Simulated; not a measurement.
**Collinear magnetic orders of FePt3 (Isoferroplatinum)**

A self-consistent run ends on one state, which hangs on the start. Several orders of FePt3 (Isoferroplatinum) are therefore started and their energies compared.

Program: an electronic-structure code. Level of theory: PBE; plane-wave spin-polarised DFT, collinear, default PAW files, self-consistent single point. Results are calculated unless marked as measured.

Report form: the programs' logs are mostly left out.

In doubt: couplings from runs with rigid moments are approximate, which bears on exchange couplings and what follows from them.

### 1. Starting point

Symmetry: Pm-3m, No. 221, cubic system. Conventional cell: a = 3.864 Å, b = 3.864 Å, c = 3.864 Å, α = 90.00°, β = 90.00°, γ = 90.00°. Fe has 12 Pt at 2.73 Å nearest. Nearest to Pt lie 4 Fe at 2.73 Å and 8 Pt at 2.73 Å. Farther neighbours are not listed.

As a file:

```cif
data_structure
_symmetry_space_group_name_H-M 'P 1'
_symmetry_Int_Tables_number 1
_cell_length_a 3.8640
_cell_length_b 3.8640
_cell_length_c 3.8640
_cell_angle_alpha 90.000
_cell_angle_beta 90.000
_cell_angle_gamma 90.000
_cell_volume 57.69
loop_
_atom_site_label
_atom_site_type_symbol
_atom_site_fract_x
_atom_site_fract_y
_atom_site_fract_z
_atom_site_occupancy
Fe1 Fe 0.00000 0.00000 0.00000 1
Pt2 Pt 0.00000 0.50000 0.50000 1
Pt3 Pt 0.50000 0.00000 0.50000 1
Pt4 Pt 0.50000 0.50000 0.00000 1
```

### 2. Start 1: ferro +

A self-consistent run from these starting moments shows which magnetic state they lead to.

All moments start parallel, the simplest order.

input.yaml

```yaml
crystal:
  lattice:
    - [3.864, 0.0, 0.0]
    - [0.0, 3.864, 0.0]
    - [0.0, 0.0, 3.864]
  atoms:
    - { symbol: Fe, position: [0.0, 0.0, 0.0], spin: 2.8 }
    - { symbol: Pt, position: [0.0, 0.5, 0.5] }
    - { symbol: Pt, position: [0.5, 0.0, 0.5] }
    - { symbol: Pt, position: [0.5, 0.5, 0.0] }
magnetization:
  spin_polarized: true
kpoints:
  mp_grid: { grid: [12, 12, 12] }
hamiltonian:
  xc: pbe
scf:
  occupations: { method: fermi_dirac, width: 0.05 }
  lower_state_search: "off"
checkpoint:
  write: ground.run
  compress: false
  write_wavefunctions: false
  write_every: 100000
```

Started as:

```
$ dft run input.yaml --threads 2 --pin off --max-ram 5120MiB --backend cpu --events-out ev --progress --plain --runs-dir out
```

It took 29 s on 2 threads of Arm Neoverse V2, shared host; peak memory 0.52 GiB; 56 s of CPU time.

Site moment by atom:

```csv
atom,site moment (μB)
Fe1,3.26
Pt2,0.38
Pt3,0.38
Pt4,0.38
```

The run ends ferromagnetic, with moments up to 3.26 μB.

### 3. Order 2, typed as antiferro q=(0,0,1/2) +−

Wavevectors q are in fractions of the reciprocal vectors of the first cell as typed.

Opposed moments come next; the k mesh has the same density, so that energies compare.

This order needs a doubled cell of 8 atoms.

input.yaml, the sections that differ from step 2:

```yaml
crystal:
  lattice:
    - [3.864, 0.0, 0.0]
    - [0.0, 3.864, 0.0]
    - [0.0, 0.0, 7.728]
  atoms:
    - { symbol: Fe, position: [0.0, 0.0, 0.0], spin: 2.8 }
    - { symbol: Fe, position: [0.0, 0.0, 0.5], spin: -2.8 }
    - { symbol: Pt, position: [0.0, 0.5, 0.25] }
    - { symbol: Pt, position: [0.0, 0.5, 0.75] }
    - { symbol: Pt, position: [0.5, 0.0, 0.25] }
    - { symbol: Pt, position: [0.5, 0.0, 0.75] }
    - { symbol: Pt, position: [0.5, 0.5, 0.0] }
    - { symbol: Pt, position: [0.5, 0.5, 0.5] }
kpoints:
  mp_grid: { grid: [12, 12, 6] }
# magnetization, hamiltonian, scf, checkpoint: as in step 2
```

Wall time 64 s (2 threads); peak memory 1.3 GiB.

Site moment by atom:

```csv
atom,site moment (μB)
Fe1,3.29
Fe2,-3.29
Pt3,0.00
Pt4,0.00
Pt5,0.00
Pt6,0.00
Pt7,0.15
Pt8,-0.15
```

The run ends antiferromagnetic, with moments up to 3.29 μB, 17.5 meV an atom below the first run in free energy.

### 4. Start 3: antiferro q=(0,1/2,1/2) +−

The cell is doubled to 8 atoms to hold this order.

This run holds the same structure in another cell (b 3.864 → 7.728 Å, c 7.728 → 5.465 Å, α 90.0 → 45.0°).

input.yaml, the sections that differ from step 3:

```yaml
crystal:
  lattice:
    - [3.864, 0.0, 0.0]
    - [0.0, 7.728, 0.0]
    - [0.0, 3.864, 3.864]
  atoms:
    - { symbol: Fe, position: [0.0, 0.0, 0.0], spin: 2.8 }
    - { symbol: Fe, position: [0.0, 0.5, 0.0], spin: -2.8 }
    - { symbol: Pt, position: [0.0, 0.0, 0.5] }
    - { symbol: Pt, position: [0.0, 0.5, 0.5] }
    - { symbol: Pt, position: [0.5, 0.75, 0.5] }
    - { symbol: Pt, position: [0.5, 0.25, 0.5] }
    - { symbol: Pt, position: [0.5, 0.25, 0.0] }
    - { symbol: Pt, position: [0.5, 0.75, 0.0] }
kpoints:
  mp_grid: { grid: [12, 6, 12] }
# magnetization, hamiltonian, scf, checkpoint: as in step 3
```

Elapsed: 77 s, on 2 threads; peak memory 1.3 GiB.

Site moment by atom:

```csv
atom,site moment (μB)
Fe1,3.26
Fe2,-3.26
Pt3,0.00
Pt4,0.00
Pt5,0.00
Pt6,0.00
Pt7,0.00
Pt8,0.00
```

The run ends antiferromagnetic, with moments up to 3.26 μB, 21.9 meV an atom below the first run in free energy.

### 5. Start 4: antiferro q=(1/2,1/2,1/2) +−

This order needs a doubled cell of 8 atoms.

This run holds the same structure in another cell (a 3.864 → 7.728 Å, b 7.728 → 5.465 Å, α 45.0 → 60.0°, β 90.0 → 45.0°, γ 90.0 → 45.0°).

input.yaml, the sections that differ from step 4:

```yaml
crystal:
  lattice:
    - [7.728, 0.0, 0.0]
    - [3.864, 3.864, 0.0]
    - [3.864, 0.0, 3.864]
  atoms:
    - { symbol: Fe, position: [0.0, 0.0, 0.0], spin: 2.8 }
    - { symbol: Fe, position: [0.5, 0.0, 0.0], spin: -2.8 }
    - { symbol: Pt, position: [0.5, 0.5, 0.5] }
    - { symbol: Pt, position: [0.0, 0.5, 0.5] }
    - { symbol: Pt, position: [0.0, 0.0, 0.5] }
    - { symbol: Pt, position: [0.5, 0.0, 0.5] }
    - { symbol: Pt, position: [0.0, 0.5, 0.0] }
    - { symbol: Pt, position: [0.5, 0.5, 0.0] }
kpoints:
  mp_grid: { grid: [6, 12, 12] }
# magnetization, hamiltonian, scf, checkpoint: as in step 4
```

Wall time 22 s (2 threads); peak memory 0.79 GiB.

The run ends antiferromagnetic, with moments up to 3.33 μB, 4.37 meV an atom above the first run in free energy.

### 6. Ranking

Lowest of the starts tried; no proof of the ground state. Ranking, by row:

```csv
typed order,final state,order kept,energy over the lowest (meV an atom),energy (meV a magnetic atom),largest moment (μB),net moment (μB a cell),atoms
"antiferro q=(0,1/2,1/2) +-",antiferromagnetic,yes,0,0,3.263,0,8
"antiferro q=(0,0,1/2) +-",antiferromagnetic,yes,4.451,17.8,3.287,0,8
ferro +,ferromagnetic,yes,21.94,87.75,3.264,4.351,4
"antiferro q=(1/2,1/2,1/2) +-",antiferromagnetic,yes,26.31,105.2,3.329,0,8
```

### 7. Do the couplings give these energies?

Couplings from a run on the lowest state (rigid moments), the nearest shells, then any above a tenth of the largest J:

```csv
pair,distance (Å),mean J (meV),range within the shell (meV)
Fe–Fe,3.86,-1.90,3.9
Fe–Fe,5.46,-6.49,2.8
Fe–Fe,6.69,-0.0932,0
Fe–Fe,7.73,0.487,0.63
Fe–Fe,8.64,0.0267,0.54
Fe–Fe,9.46,0.235,0.49
```

With E = −Σ J e·e over ordered pairs, summed pair by pair out to 10.93 Å, the orders cost (meV a magnetic atom):

```csv
typed order,self-consistent,from the couplings
"antiferro q=(0,1/2,1/2) +-",0.0,0.0
"antiferro q=(0,0,1/2) +-",17.8,-5.8
ferro +,87.7,107.6
"antiferro q=(1/2,1/2,1/2) +-",105.2,84.6
```

### 8. Results

```
lowest state found                : antiferromagnetic (typed antiferro q=(0,1/2,1/2) +−)
largest site moment in that state : 3.26 μB
net moment a cell in that state   : 0 μB
next state                        : antiferromagnetic, 17.8 meV a magnetic atom higher
```

**Reading.** Of the runs that finished, the antiferromagnetic state from the start «antiferro q=(0,1/2,1/2) +−» lies lowest, with moments up to 3.26 μB, 18 meV a magnetic atom below the next, another antiferromagnetic state. The moments on Fe change by no more than 3 % between the orders, so they keep their size. A coupling run on the lowest state with moments reads a negative rotation (-13 meV a cell at q = (0.17, 0.00, -0.50) of its cell, a point of a coarse mesh), so another order, collinear or not, may lie lower; for orders in the ranking the self-consistent energies outweigh this reading. The couplings rank the orders otherwise than the self-consistent runs; why was not tested.

What this leaves open: Only free energies at a smearing of 0.05 eV are compared; with states at the Fermi level the differences shift at zero width. Only 4 distinct end states were reached, which is no proof of the ground state: further patterns and wavevectors are not in the ranking. The cell is a database entry; whether it is the phase that this substance takes at low temperature was not checked, so the results belong to this structure alone. The program's own search for lower states was off in the run that this rests on.

[Logs and program files are shortened in this print: banners, set-up blocks, solver, clock and traceback lines can be left out without a mark of their own.]

[Logs are printed without paths, hosts, clocks, repeated set-up lines and the standing remarks that a program may print on its own settings, such as how far it seeks lower states.]

[Hosts, paths, dates, database ids (printed as entryN), source tags and the programs' standing remarks are cut or masked in the printed files.]

[Where a cell is said to come from a database of computed structures, the database is the Materials Project.]
